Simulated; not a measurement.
# Charge state −2 of V_C-Si_C in C (Fd-3m)

Wanted: the geometry of V_C-Si_C at charge −2 in C (Fd-3m), and the states that it brings. We take a cell of 128 host atoms with 1 site emptied and Si put on another atom's site.

Program: an electronic-structure code. Level of theory: plane-wave PAW DFT, PBEsol; relaxation and single points of a defect supercell at fixed charge in a uniform background. Results are calculated unless marked as measured.

## 1. Starting point

The cell holds 127 atoms: 126 C and 1 Si. Cell: a = 10.052 Å, b = 10.052 Å, c = 10.052 Å, α = 60.0°, β = 60.0°, γ = 60.0°. It derives from C (space group Fd-3m). Nearest the centre at fractional (0.406, 0.531, 0.531): Si54 at 0.77 Å, C53 at 1.94 Å, C85 at 1.94 Å, C84 at 1.94 Å, C55 at 1.94 Å, C78 at 1.94 Å, C61 at 1.94 Å, C56 at 2.63 Å. The cell carries charge −2.

Screening for the image-charge correction: ε∞ = 5.87, ε0 = 5.87, from a response run on this crystal (DFPT, PBEsol) at that run's own cell.

The cell's shortest repeat is 10.1 Å.

## 2. Relaxation, PBEsol

Random displacements of about 0.05 Å break the site symmetry at the start, so that the relaxation can reach a distorted minimum if there is one. Forces are taken at one point at (¼, ¼, ¼). The cell holds 2 electrons more than the neutral one, with a uniform background that keeps it neutral on the whole.

File qm2.relax/input.yaml:

```yaml
crystal:
  lattice:
    - [0.0, 1.77688093, 1.77688093]
    - [1.77688093, 0.0, 1.77688093]
    - [1.77688093, 1.77688093, 0.0]
  atoms:
    - { symbol: C, position: [0.0, 0.0, 0.0] }
    - { symbol: C, position: [0.25, 0.25, 0.25] }
  supercell: [4, 4, 4]
  defects: [{ vacancy: 84 }, { substitution: { at: 53, symbol: Si } }]
total_charge: -2
basis:
  ecutwfc: 420
  xc_grid: 2
hamiltonian:
  xc: pbesol
  pseudopotentials: { kind: paw, paw: { folder: soft_1 }, xc_functional: pbe }
kpoints:
  mp_grid: { grid: [1, 1, 1], shift: [0.25, 0.25, 0.25] }
scf:
  occupations: { method: fixed }
  max_iter: 80
output:
  forces: true
  charged_corrections:
    epsilon: 5.87
    static_epsilon: 5.87
    defect_position: [0.40625, 0.53125, 0.53125]
relax:
  f_tol: 0.02
  max_steps: 80
  random_displacement: { amplitude: 0.05, seed: 2387 }
checkpoint:
  write: "../qm2.relax.run"
  compress: false
  write_wavefunctions: true
  write_every: 100000
```

The run is started by

```console
$ dft run input.yaml --threads 4 --pin off --max-ram 15073MiB --backend cpu --events-out ev --progress --plain --runs-dir out
```

Numbers of over 12 decimals in the logs are rounded to 6 here.

The program printed:

```text
[... repeated set-up lines and file paths are left out, and long positions are rounded to six places ...]
Engine: dft, aarch64-unknown-linux-gnu
Pseudopotentials: kind: paw
Pseudopotential: C, paw, valence charge 4, recommended cutoff 420 eV (normal), soft_1/C.paw
Pseudopotential: Si, paw, valence charge 4, recommended cutoff 420 eV (normal), soft_1/Si.paw
Functional definition: PBEsol
  exchange = pbesol_x
  correlation = pbesol_c
Crystal: 127 atoms, lattice volume = 718.100 Å³
Basis set: ecut = 420 eV, 14163 PW (Γ), exchange–correlation on 144×144×144 points (8 copies of the dense FFT grid, shifted against one another)
Bands: 382, of which v1, the nominal top of the filled ones, is band 255 counted from 1 (254 counted from 0)
Symmetry: 1 space group operations
k-points: 1
Non-local potential: C, projectors of the file, l = 0: 2, l = 1: 2, l = 2: 1
Non-local potential: Si, projectors of the file, l = 0: 2, l = 1: 2, l = 2: 1
PAW form: soft (Blöchl's): semilocal exchange-correlation on the pseudo side does not see the compensation charge
PAW frozen core: C, regenerated for the run's functional, and the local potential with it (the file was generated under x = pbe(κ = 0.804, μ = 0.219515), c = pbe(β = 0.066725))
PAW frozen core: Si, regenerated for the run's functional, and the local potential with it (the file was generated under x = pbe(κ = 0.804, μ = 0.219515), c = pbe(β = 0.066725))
PAW one-centre angular grid: C, 110 points (default); XC on 64 Gauss nodes
PAW one-centre angular grid: Si, 110 points (default); XC on 64 Gauss nodes
Initial density: superposition of atomic densities (chi_scale 0.1, normalization cell, long waves kept (reshape's long-wave potential 0.16 eV rms))
Initial wavefunctions: pseudopotential atomic-orbital guess
Functional: x = pbesol(κ = 0.804, μ = 0.123457), c = pbesol(β = 0.046)
SCF iter   1: F=—  HF=-31689.314528 eV  |F-HF|=—  |Δ(HF+E_count)|=         —  Δρ=1.43e-1  dr2=1.15e2  ethr=3.10e-3  ⟨swp⟩=5.0  Hψ=1297  notcnv=0  defer=124
preconditioner: auto → Resta (q_TF=auto, 2.577 Å⁻¹)  ε∞=4.3  [insulator: Δε(μ)=2.029 eV  Ē_g=17.141 eV  n_scr=180 (ndim 8)  ℏωp=31.3 eV  f_vac=0.000  ε∞_Penn≈4.3]
SCF iter   2: F=—  HF=-31658.846735 eV  |F-HF|=—  |Δ(HF+E_count)|=    3.05e1  Δρ=7.63e-2  dr2=3.12e1  ethr=3.10e-3  ⟨swp⟩=3.0  Hψ=660  notcnv=0  defer=121
SCF iter   3: F=—  HF=-31647.128870 eV  |F-HF|=—  |Δ(HF+E_count)|=    1.17e1  Δρ=9.44e-3  dr2=5.62e-1  ethr=3.10e-3  ⟨swp⟩=2.0  Hψ=654  notcnv=0  defer=120
SCF iter   4: F=—  HF=-31647.114718 eV  |F-HF|=—  |Δ(HF+E_count)|=   1.42e-2  Δρ=3.18e-3  dr2=4.16e-2  ethr=1.10e-4  ⟨swp⟩=3.0  Hψ=472  notcnv=0  defer=125
SCF iter   5: F=—  HF=-31647.137223 eV  |F-HF|=—  |Δ(HF+E_count)|=   2.25e-2  Δρ=8.62e-4  dr2=4.86e-3  ethr=8.15e-6  ⟨swp⟩=4.0  Hψ=703  notcnv=0  defer=125
SCF iter   6: F=—  HF=-31647.137080 eV  |F-HF|=—  |Δ(HF+E_count)|=   1.43e-4  Δρ=1.78e-4  dr2=1.52e-4  ethr=9.54e-7  ⟨swp⟩=3.0  Hψ=468  notcnv=0  defer=125
SCF iter   7: F=—  HF=-31647.137154 eV  |F-HF|=—  |Δ(HF+E_count)|=   7.40e-5  Δρ=4.92e-5  dr2=1.21e-5  ethr=2.99e-8  ⟨swp⟩=3.0  Hψ=521  notcnv=0  defer=125
SCF iter   8: F=-31647.137157 eV  HF=-31647.137157 eV  |F-HF|=1.66e-7  |Δ(HF+E_count)|=   3.18e-6  Δρ=1.35e-5  dr2=9.02e-7  ethr=1.96e-9  ⟨swp⟩=5.0  Hψ=925  notcnv=0
SCF 1 converged in 8 iterations: F = -31647.137157 eV  dr2 = 9.02e-7
  greatest PAW one-centre occupation: 0.754 electrons in one spin orbital (limit 2), on the Si atom at site 53 (counted from 0), in its partial waves of l = 0
relax step   1: F+E_penalty+E_count = -31647.13715693 eV  Δ(F+E_penalty+E_count) = +0.000e0 eV  max|allowed force component| = 1.219e1 eV/Å  Δτ_max = 0.0000 Å  (8 SCF iters, dr2 threshold 1.00e-5 eV, accepted)
[... the SCF cycles and remarks between the steps are left out from here to the last step ...]
relax step   2: F+E_penalty+E_count = -31657.41720956 eV  Δ(F+E_penalty+E_count) = -1.028e1 eV  max|allowed force component| = 8.638e0 eV/Å  Δτ_max = 0.1970 Å  (5 SCF iters, dr2 threshold 1.00e-4 eV, accepted)
relax step   3: F+E_penalty+E_count = -31661.11948668 eV  Δ(F+E_penalty+E_count) = -3.702e0 eV  max|allowed force component| = 5.395e0 eV/Å  Δτ_max = 0.1948 Å  (5 SCF iters, dr2 threshold 1.00e-4 eV, accepted)
relax step   4: F+E_penalty+E_count = -31662.71166875 eV  Δ(F+E_penalty+E_count) = -1.592e0 eV  max|allowed force component| = 2.670e0 eV/Å  Δτ_max = 0.1982 Å  (5 SCF iters, dr2 threshold 1.00e-4 eV, accepted)
relax step   5: F+E_penalty+E_count = -31663.29816387 eV  Δ(F+E_penalty+E_count) = -5.865e-1 eV  max|allowed force component| = 2.689e-1 eV/Å  Δτ_max = 0.2000 Å  (4 SCF iters, dr2 threshold 1.00e-4 eV, accepted)
relax step   6: F+E_penalty+E_count = -31663.30660284 eV  Δ(F+E_penalty+E_count) = -8.439e-3 eV  max|allowed force component| = 9.921e-2 eV/Å  Δτ_max = 0.0197 Å  (4 SCF iters, dr2 threshold 4.52e-6 eV, accepted)
relax step   7: F+E_penalty+E_count = -31663.30794662 eV  Δ(F+E_penalty+E_count) = -1.344e-3 eV  max|allowed force component| = 1.240e-2 eV/Å  Δτ_max = 0.0041 Å  (4 SCF iters, dr2 threshold 6.15e-7 eV, accepted)
iter 1 solved again at ethr=3.59e-11 eV; its pass at ethr=3.10e-3 eV (dr2=1.83e-7 eV) is discarded
SCF iter   1: F=—  HF=-31663.307940 eV  |F-HF|=—  |Δ(HF+E_count)|=         —  Δρ=6.01e-6  dr2=1.83e-7  ethr=3.59e-11  ⟨swp⟩=1.0  Hψ=855  notcnv=0  defer=125
SCF iter   2: F=-31663.307947 eV  HF=-31663.307947 eV  |F-HF|=1.46e-8  |Δ(HF+E_count)|=   6.28e-6  Δρ=3.35e-6  dr2=5.36e-8  ethr=1.96e-11  ⟨swp⟩=3.0  Hψ=923  notcnv=0
SCF 8 converged in 2 iterations: F = -31663.307947 eV  dr2 = 5.36e-8
relax step   8: F+E_penalty+E_count = -31663.30794665 eV  Δ(F+E_penalty+E_count) = -3.665e-8 eV  max|allowed force component| = 1.239e-2 eV/Å  Δτ_max = 0.0000 Å  (2 SCF iters, accepted)
NSCF: frozen V_eff on 1 k-points
the band table was solved once a step of the walk had ended and its energy, with any forces and stress, was formed, with the checks that follow a solve (1758 applications of the Hamiltonian). They found nothing against the state; [...]
SCF converged after 2 iterations
Free energy (F): -31663.307947 eV
Harris-Foulkes:  -31663.307947 eV  (|F-HF|=1.46e-8)
Internal energy: -31663.307947 eV  (E = F + TS)
E sigma→0 (E₀):  -31663.307947 eV
Fermi energy:    14.804567 eV
--- Per-component energies (eV) ---
  E_band       = 2300.823606
  E_kinetic    = 11468.838547
  E_local      = -7059.690765  (includes V_loc(G=0)·N_el)
  E_nonlocal   = 2924.595461
  E_hartree    = 1728.859201
  E_xc         = -6067.262936
  E_vxc        = -7497.417407  (∫ρ·V_xc dr)
  E_paw        = -12610.086909  (= ΣΔE_a)
  E_vpaw       = -993.222505  (= ΣTr[D̂ρ^β])
  E_aug_tail   = 0.002610  (compensation charges beyond the density's cutoff)
  E_ewald      = -22051.253378
  E_core_change = 2.690222  (= ΣΔE_core)
  E_smearing   = -0.000000  (= −TS)
  E_closure    = -0.000000  (closes the sum)
  E_deformation_potential = -43.635115  (in the stress; not in F)
  Σ components = -31663.307947   (vs F -31663.307947, Δ=0.00e0)
--- Forces (eV/Å), atoms counted from 1 ---
  atom   1  C     -0.00174166     0.00152585    -0.00000816
  atom   2  C      0.00123024     0.00046748     0.00167527
  [... 50 atoms left out ...]
  atom  53  C     -0.01138414    -0.00188522    -0.00106651
  atom  54  Si    -0.00802034    -0.00117139     0.00510213
  atom  55  C      0.00346451     0.01239429    -0.00558070
  [... 5 atoms left out ...]
  atom  61  C      0.00051441    -0.00254164     0.01020047
  [... 16 atoms left out ...]
  atom  78  C      0.00222415    -0.00370062    -0.00047957
  atom  79  C     -0.00486152     0.00087474     0.00515118
  [... 4 atoms left out ...]
  atom  84  C      0.00286865     0.00258365    -0.00367349
  atom  85  C     -0.00015393    -0.00183861    -0.00264757
  atom  86  C     -0.00298872     0.00197797     0.00285683
  [... 5 atoms left out ...]
  atom  92  C     -0.00389364     0.00405465     0.00154204
  [... 35 atoms left out ...]
  max |Σ_I F_I| component: 9.90e-6 eV/Å
--- Charged-cell corrections in eV (Makov–Payne, q = -2.000 e, ε = 5.870) ---
  F (periodic)     = -31663.307947  (uncorrected; the corrections below are reported, never added to it)
  E_corr1          = +1.582420  (monopole, q²α_M/2εL)
  F Makov-Payne    = -31661.725527  (F + E_corr1; no measured alignment; for a localised charge, not one spread in a band: unchecked)
  no potential alignment in this run, which stands beside a crystal: run the host's input off dft write-host-input, and read the two finished runs by dft place-levels (neither reads a slab, a wire or a sheet, whose cell leaves a vacuum)
--- Band table (eV) ---
  k-point 0: bands = ["-8.1314", "-7.2576", "-6.7379", "-6.7055", [... 374 left out ...] "24.2526", "24.3882", "24.3978", "24.4087"]
--- Relaxed structure (8 steps of the walk, 8 accepted, 0 SCFs on fresh bases) ---
  F+E_penalty+E_count = -31663.30794665 eV   max|allowed force component| = 1.239e-2 eV/Å
  atoms:
    - { symbol: C, position: [-0.000778, 3.6256231775507505e-5, -3.2626688579558995e-5] }
    - { symbol: C, position: [0.061833, 0.062622, 0.062558] }
    [... 50 atoms left out ...]
    - { symbol: C, position: [0.256594, 0.492932, 0.492874] }
    - { symbol: Si, position: [0.405466, 0.531329, 0.531288] }
    - { symbol: C, position: [0.257530, 0.492492, 0.756529] }
    [... 5 atoms left out ...]
    - { symbol: C, position: [0.257524, 0.756606, 0.492425] }
    [... 16 atoms left out ...]
    - { symbol: C, position: [0.553429, 0.306010, 0.570137] }
    - { symbol: C, position: [0.499003, 0.244666, 0.753617] }
    [... 4 atoms left out ...]
    - { symbol: C, position: [0.553428, 0.570206, 0.305939] }
    - { symbol: C, position: [0.554358, 0.569749, 0.569680] }
    - { symbol: C, position: [0.499143, 0.501873, 0.753244] }
    [... 5 atoms left out ...]
    - { symbol: C, position: [0.499138, 0.753313, 0.501805] }
    [... 35 atoms left out ...]
```

Wall time 1.8 min (4 threads of Arm Neoverse V2, shared host); peak memory 1.9 GiB.

Relaxation path:

```csv
step,energy less that of the first step (eV),largest force component (eV/Å)
1,0.0000,12.1922
2,-10.2801,8.6382
3,-13.9823,5.3949
4,-15.5745,2.6705
5,-16.1610,0.2689
6,-16.1694,0.0992
7,-16.1708,0.0124
8,-16.1708,0.0124
```

The atoms that moved most (Å, from the sites as typed, ahead of the random displacement, the mean shift of all atoms taken out):

```csv
atom,dx,dy,dz,length
Si54,-0.441,0.441,0.441,0.763
C84,0.011,-0.109,-0.008,0.110
C78,0.011,-0.008,-0.109,0.110
C85,0.105,-0.005,-0.005,0.106
C61,-0.004,0.002,0.102,0.102
C55,-0.004,0.102,0.002,0.102
C53,-0.098,-0.002,-0.002,0.098
C116,0.035,-0.039,-0.038,0.065
```

The largest force component ends at 0.0124 eV/Å, within the tolerance of 0.02 eV/Å. The energy fell by 16.17 eV, counted from the randomly displaced start.

The atoms nearest to the centre after the run:

```csv
atom,distance (Å)
Si54,0.007
C78,1.952
C84,1.953
C85,1.953
C55,1.957
C61,1.957
C53,1.967
C86,2.662
C92,2.662
C56,2.667
C62,2.667
C79,2.669
C77,2.669
C90,2.669
C83,2.670
C46,2.672
```

Among the atoms that came to bonding distance: C78–Si54 1.95 Å (from 2.51); C84–Si54 1.96 Å (from 2.51); C85–Si54 1.96 Å (from 2.51).

## 3. Single point

The relaxed structure is kept and the sampling changed to a 2×2×2 shifted mesh. This run also reports how far each state near the gap is spread.

The sampling is now a 2×2×2 shifted mesh.

File qm2.point/input.yaml:

```yaml
crystal:
  checkpoint: "../qm2.relax.run"
  host: checkpoint
total_charge: -2
basis:
  ecutwfc: 420
  xc_grid: 2
hamiltonian:
  xc: pbesol
  pseudopotentials: { kind: paw, paw: { folder: soft_1 }, xc_functional: pbe }
kpoints:
  mp_grid: { grid: [2, 2, 2], shift: [0.5, 0.5, 0.5] }
scf:
  occupations: { method: fermi_dirac, width: 0.01 }
  max_iter: 80
output:
  forces: true
  eigenvalues: true
  charged_corrections:
    epsilon: 5.87
    static_epsilon: 5.87
    defect_position: [0.40625, 0.53125, 0.53125]
  eigenstates: { localisation: true }
  populations: true
checkpoint:
  read: "../qm2.relax.run"
  write: "../qm2.point.run"
  compress: false
  write_wavefunctions: false
  write_every: 100000
```

The program printed:

```text
[...]
crystal.checkpoint: the structure is that of <dir>, a `relax` run, at its step 8: its result, under pbesol at a charge of -2 e; 127 atoms read, 0 with a starting moment; crystal.structure_sha256 for this input is
[...]
Crystal: 127 atoms, lattice volume = 718.100 Å³
Basis set: ecut = 420 eV, 14163 PW (Γ), exchange–correlation on 144×144×144 points (8 copies of the dense FFT grid, shifted against one another)
Bands: 382, of which v1, the nominal top of the filled ones, is band 255 counted from 1 (254 counted from 0)
[... 1 set-up line as in the run before ...]
[...]
k-points: 4 of 8 (time reversal used)
[...]
SCF iter   6: F=-31667.489571 eV  HF=-31667.489571 eV  |F-HF|=3.77e-9  |Δ(HF+E_count)|=   1.91e-8  Δρ=1.87e-6  dr2=1.65e-8  ethr=1.96e-11  ⟨swp⟩=10.5  Hψ=6656  notcnv=0
SCF 1 converged in 6 iterations: F = -31667.489571 eV  dr2 = 1.65e-8
[...]
SCF converged after 6 iterations
Free energy (F): -31667.489571 eV
[...]
Internal energy: -31667.489571 eV  (E = F + TS)
E sigma→0 (E₀):  -31667.489571 eV
Fermi energy:    16.280200 eV
[...]
--- Forces (eV/Å), atoms counted from 1 ---
  atom   1  C      0.03476566     0.03682300     0.03531959
  atom   2  C     -0.03508348    -0.03352540    -0.03235940
  [... 50 atoms left out ...]
  atom  53  C      0.00424714     0.14070038     0.14152686
  atom  54  Si    -0.00816046    -0.00112995     0.00512202
  atom  55  C      0.06409530    -0.08936925     0.01169072
  atom  56  C     -0.04180048    -0.01484201    -0.02587178
  [... 4 atoms left out ...]
  atom  61  C      0.06111387     0.01466322    -0.09151463
  [... 16 atoms left out ...]
  atom  78  C     -0.05830071    -0.02084092     0.10113668
  [... 5 atoms left out ...]
  atom  84  C     -0.05757372     0.10416678    -0.02081974
  atom  85  C     -0.01576314    -0.14446999    -0.14532294
  atom  86  C      0.03402327     0.05419389     0.03145978
  [... 5 atoms left out ...]
  atom  92  C      0.03314290     0.03263106     0.05377888
  [... 35 atoms left out ...]
  max |Σ_I F_I| component: 1.87e-6 eV/Å
--- Charged-cell corrections in eV (Makov–Payne, q = -2.000 e, ε = 5.870) ---
[...]
E_corr1          = +1.582420  (monopole, q²α_M/2εL)
[...]
--- Band table (eV) ---
[...]
[... further k-points left out ...]
--- Löwdin populations: 127 sites ---
  site symbol       q [e]
     0      C      3.9976
     1      C      3.9973
  [... 50 atoms left out ...]
    52      C      4.2711
    53     Si      3.0753
    54      C      4.2704
    55      C      3.9887
  [... 4 atoms left out ...]
    60      C      4.2704
  [... 16 atoms left out ...]
    77      C      4.2704
  [... 5 atoms left out ...]
    83      C      4.2704
    84      C      4.2711
    85      C      3.9883
  [... 5 atoms left out ...]
    91      C      3.9883
  [... 35 atoms left out ...]
  spilling = 0.003442 (of n_electrons = 510.000000)
```

It took 1.9 min on 4 threads; peak memory 4.9 GiB; 7.2 min of CPU time.

Under PBEsol at a 2×2×2 shifted mesh the largest force component on this structure is 0.15 eV/Å, so it isn't at rest in these settings.

From eigenstates.tsv, first k-point; energies on the run's zero. The participation number counts the atoms that a state is spread over, of 127; bands count from 0.

```csv
spin,band,energy (eV),occupation,participation,largest share on,share
both,249,12.831,2.00,71.9,C55,0.04
both,250,12.941,2.00,25.6,Si54,0.10
both,251,13.029,2.00,31.8,Si54,0.09
both,252,13.125,2.00,123.0,C56,0.01
both,253,14.514,2.00,12.0,C85,0.18
both,254,14.783,2.00,13.0,C78,0.13
both,255,17.961,0.00,118.7,C12,0.01
both,256,17.990,0.00,116.6,C98,0.01
both,257,18.008,0.00,118.8,C43,0.01
both,258,18.027,0.00,112.3,C43,0.01
both,259,18.030,0.00,114.3,C1,0.01
```

Under PBEsol at the first k-point of a 2×2×2 shifted mesh, the highest filled state is spread over 13 of 127 atoms, and the lowest empty one, 3.18 eV above it, is spread over 119 of 127 atoms.

Löwdin populations of the atoms near the centre, and their excess over far atoms of the same element, which can also hold differences between inequivalent host sites (the log counts sites from 0):

```csv
atom,distance from the centre (Å),electrons,excess
Si54,0.01,3.075,-
C78,1.95,4.270,0.273
C84,1.95,4.270,0.273
C85,1.95,4.271,0.273
C55,1.96,4.270,0.273
C61,1.96,4.270,0.273
C53,1.97,4.271,0.273
C86,2.66,3.988,-0.009
```

From the caveats of place-levels on the PBEsol run of this state at a 2×2×2 shifted mesh, each cut to its opening words:

- charge −2: it parts from the run at its places by a charge that spreads by about 1.5 Å along one vector (1.4 Å or more is wide), by its potential at epsilon 5.87, taken [...]

## 4. Outcome

```
charge                                                                 : −2
total moment                                                           : none, the run has no spin polarisation
energy gained in the first finished relaxation of this state as set up : 16.17 eV, from the randomly displaced start
largest displacement from the ideal sites                              : 0.76 Å
atoms nearest to the centre                                            : Si 0.01, C 1.95, C 1.95, C 1.95, C 1.96, C 1.96, C 1.97 Å
highest filled state at the first k-point                              : spread over 13 of 127 atoms
lowest empty state at the first k-point                                : 3.18 eV above it, spread over 119 of 127 atoms
```

**Reading.** At charge −2 the cell relaxes by 16.17 eV from its start (a figure that depends in part on that start) in its first finished relaxation; after the last one (PBEsol) atoms stand up to 0.76 Å from the ideal sites; at the first k-point the highest filled state is spread over 13 of 127 atoms and the lowest empty one lies 3.18 eV above it. place-levels (PBEsol) holds charge −2 at 0 μB (lowest) and 2 μB (3.13 eV over the lowest), and puts (−1/−2) at 2.08 eV above the valence top, with a gap of 4.02 eV. The energy fell by 16.171 eV from the randomly displaced start; against the sites as typed, Si54 ends farthest off, by 0.76 Å, once the mean shift is taken out. Against a neutral run at the same places, place-levels reads the difference in charge as wide (1.52 Å where it is widest against the cell, wide from 1.42 Å); the carrier so read can be that of either run. Keep in mind: PBEsol makes the gap too small and tends to spread out bound carriers; force components of up to 0.15 eV/Å remain in a run at the final settings.

[Logs are printed without paths, hosts, clocks, repeated set-up lines and the standing remarks that a program may print on its own settings, such as how far it seeks lower states.]

[Hosts, paths, dates, database ids (printed as entryN), source tags and the programs' standing remarks are cut or masked in the printed files.]

[A defect's name tells the site on which it was built; relaxed atoms can leave that site.]

[For some hosts the program warned that the k-mesh of the response run may be too coarse for force constants and the static dielectric constant; such warnings are not shown here.]
